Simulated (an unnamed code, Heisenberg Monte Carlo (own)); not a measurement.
# KMnF3: checking a spin model with pencil and paper

Given the computed couplings of KMnF3, work out by hand what they imply, and check the program's own numbers.

Calculated with the unnamed code; PBE with U = 4 eV on Mn d; plane-wave spin-polarised DFT, collinear, PAW, exchange couplings from one run's states; PAW set soft_1.

## Step 1: The structure

Symmetry: Pm-3m, No. 221, cubic system. The conventional cell has a = 4.189 Å, b = 4.189 Å, c = 4.189 Å, α = 90.00°, β = 90.00°, γ = 90.00°. Nearest to K lie 12 F at 2.96 Å. Nearest to Mn lie 6 F at 2.09 Å. Nearest to F lie 2 Mn at 2.09 Å and 4 K at 2.96 Å. Farther neighbours and most contacts between anions are not listed.

## Step 2: Given

input.yaml reads:

```yaml
crystal:
  lattice:
    - [8.3786, 0.0, 0.0]
    - [4.1893, 4.1893, 0.0]
    - [4.1893, 0.0, 4.1893]
  atoms:
    - { symbol: K, position: [0.75, 0.5, 0.5] }
    - { symbol: K, position: [0.25, 0.5, 0.5] }
    - { symbol: Mn, position: [0.0, 0.0, 0.0], spin: 4.2 }
    - { symbol: Mn, position: [0.5, 0.0, 0.0], spin: -4.2 }
    - { symbol: F, position: [0.25, 0.0, 0.0] }
    - { symbol: F, position: [0.75, 0.0, 0.0] }
    - { symbol: F, position: [0.75, 0.5, 0.0] }
    - { symbol: F, position: [0.25, 0.5, 0.0] }
    - { symbol: F, position: [0.75, 0.0, 0.5] }
    - { symbol: F, position: [0.25, 0.0, 0.5] }
magnetization:
  spin_polarized: true
kpoints:
  mp_grid: { grid: [3, 6, 6] }
  band_path:
    path:
      - [0.0, 0.0, 0.0]
      - [0.0, 0.5, 0.0]
      - [0.25, 0.625, 0.25]
      - [0.75, 0.75, 0.375]
      - [0.0, 0.0, 0.0]
      - [0.5, 0.5, 0.5]
      - [0.5, 0.75, 0.25]
    npoints: 11
hamiltonian:
  xc: pbe
  hubbard:
    sites: [{ species: Mn, l: d, u_eff: 4.0, starting_ns: occupation_matrices }]
    projectors: ortho-atomic
  pseudopotentials: { kind: paw, paw: { folder: soft_1 } }
scf:
  occupations: { method: fermi_dirac, width: 0.05 }
  lower_state_search: "off"
output:
  write_bands: true
  eigenstates:
    nscf_kmesh: { grid: [4, 8, 8] }
    top_band: c90
    exchange_couplings: { magnetic: [{ species: Mn }] }
checkpoint:
  read: ground.run
```

The run is started by

```bash
$ dft run input.yaml --threads 4 --pin off --max-ram 8192MiB --backend cpu --events-out ev --progress --plain --runs-dir out
```

Numbers of over 12 decimals in the logs are rounded to 6 here.

Log:

```text
[...]
k-point 1 ↑: bands = [... 41 lower, 3.4220, 3.4220, 4.8117, 4.8282, 9.4449, 11.0662, 11.0662, 11.0765, ... 11 higher]
  k-point 2 ↑: bands = [... 41 lower, 3.5793, 3.5793, 4.6565, 4.8131, 10.4302, 11.0931, 11.0989, 11.0989, ... 11 higher]
  k-point 9 ↓: bands = [... 41 lower, 3.5122, 3.5392, 4.8000, 4.8817, 10.9534, 11.0840, 11.0902, 11.1052, ... 11 higher]
Occupation matrices written to <dir>
[key lines of the parts left out:]
SCF converged after 13 iterations
Magnetization: 0.0000 μB (45.0000 up, 45.0000 down)
Free energy (F): -15731.315684 eV
Fermi energy:    7.060172 eV
```

It took 53 s on 4 threads of AMD EPYC 9R05 (Zen 5), shared host; peak memory 2.1 GiB; 3.5 min of CPU time.

This run about the antiferromagnetic state, at constrained moments, gave the couplings below. The convention is E = −Σ J_ij e_i·e_j over ordered pairs of unit vectors, so every pair counts twice and J > 0 favours parallel moments. The Mn atoms that carry the moments see the same couplings, so one of them stands for all; s is +1 for neighbours whose moment is parallel in this state and −1 for opposed ones.

| distance (Å) | neighbours z | s | J (meV) |
| --- | --- | --- | --- |
| 4.19 | 6 | -1 | -2.92 |
| 5.92 | 12 | +1 | -0.0277 |

Shells beyond 5.92 Å are left out: from this cut on the running sum stays, over the next shells, within 2.5 % of the sum out to 10.3 Å, so closeness to the program's value is partly built in; the exercise shows the formula.

## Step 3: The molecular field

Replace the neighbours of one spin by their thermal mean, ⟨e_j⟩ = s_j m ẑ. Since each pair enters the energy twice, the spin feels E = −h e_z with h = 2 J₀ m and J₀ = Σ z s J. A classical unit vector in this field has m = L(h/k_BT), and the Langevin function starts as L(x) ≈ x/3. A solution with m ≠ 0 first appears where 2 J₀/(3 k_BT) = 1.

| distance (Å) | z × s × J | term (meV) | running J₀ (meV) | 2 J₀/3k_B (K) |
| --- | --- | --- | --- | --- |
| 4.19 | 6 × (-1) × (-2.92) | 17.5 | 17.5 | 136 |
| 5.92 | 12 × (+1) × (-0.0277) | -0.332 | 17.2 | 133 |

With k_B = 0.08617 meV/K: T = 2 × 17.19 / (3 × 0.08617) = 133 K. The program, summing all shells, gives 134 K.

## Step 4: Energies of other orders

The energy of a collinear order is −Σ z s J a spin, with the signs s of that order. Summed by program over every pair out to 10.3 Å, against the free energies of self-consistent runs at a smearing of 0.05 eV (meV a magnetic atom, above «antiferro q=(1/2,1/2,1/2) +−»; q in fractions of the reciprocal vectors of the smallest cell):

| typed order | from the couplings | self-consistent | largest moment (μB) |
| --- | --- | --- | --- |
| antiferro q=(0,1/2,1/2) +− | 11.3 | 9.70 | 4.20 |
| antiferro q=(0,0,1/2) +− | 22.9 | 20.7 | 4.21 |
| ferro + | 35.1 | 31.8 | 4.22 |

## Step 5: What came out

| Item | Value |
| --- | --- |
| J₀ from the table | 17.2 meV |
| mean-field temperature by hand | 133 K |
| mean-field temperature of the program | 134 K |

**Reading.** The table gives J₀ = 17.2 meV and a mean-field temperature of 133 K, 0.48 % from the program's value. Summed by distance, the neighbours at 4.19 Å support the order most, with 17.5 meV. The couplings miss the energies of the other orders by up to 16 %; leaving out the last 1 Å of pairs moves the sums by under 0.01 meV. Fluctuations lower the estimate: 87.6 K by Tyablikov, 93.5 K by Monte Carlo (own code), smoothed heat-capacity peak and 101 K by its susceptibility peak, against 134 K in mean field.

To bear in mind: This exercise is set only for crystals whose listed pairs give the program's mean-field value within 4 %, so that agreement is no test of the method. Temperatures are for classical spins of fixed length. The cell is a database entry; whether it is the phase that this substance takes at low temperature was not checked, so the results belong to this structure alone. The program's own search for lower states was off in the run that this rests on.

[Logs and program files are shortened in this print: banners, set-up blocks, solver, clock and traceback lines can be left out without a mark of their own.]

[Logs are printed without paths, hosts, clocks, repeated set-up lines and the standing remarks that a program may print on its own settings, such as how far it seeks lower states.]

[Hosts, paths, dates, database ids (printed as entryN), source tags and the programs' standing remarks are cut or masked in the printed files.]

[Where a cell is said to come from a database of computed structures, the database is the Materials Project.]
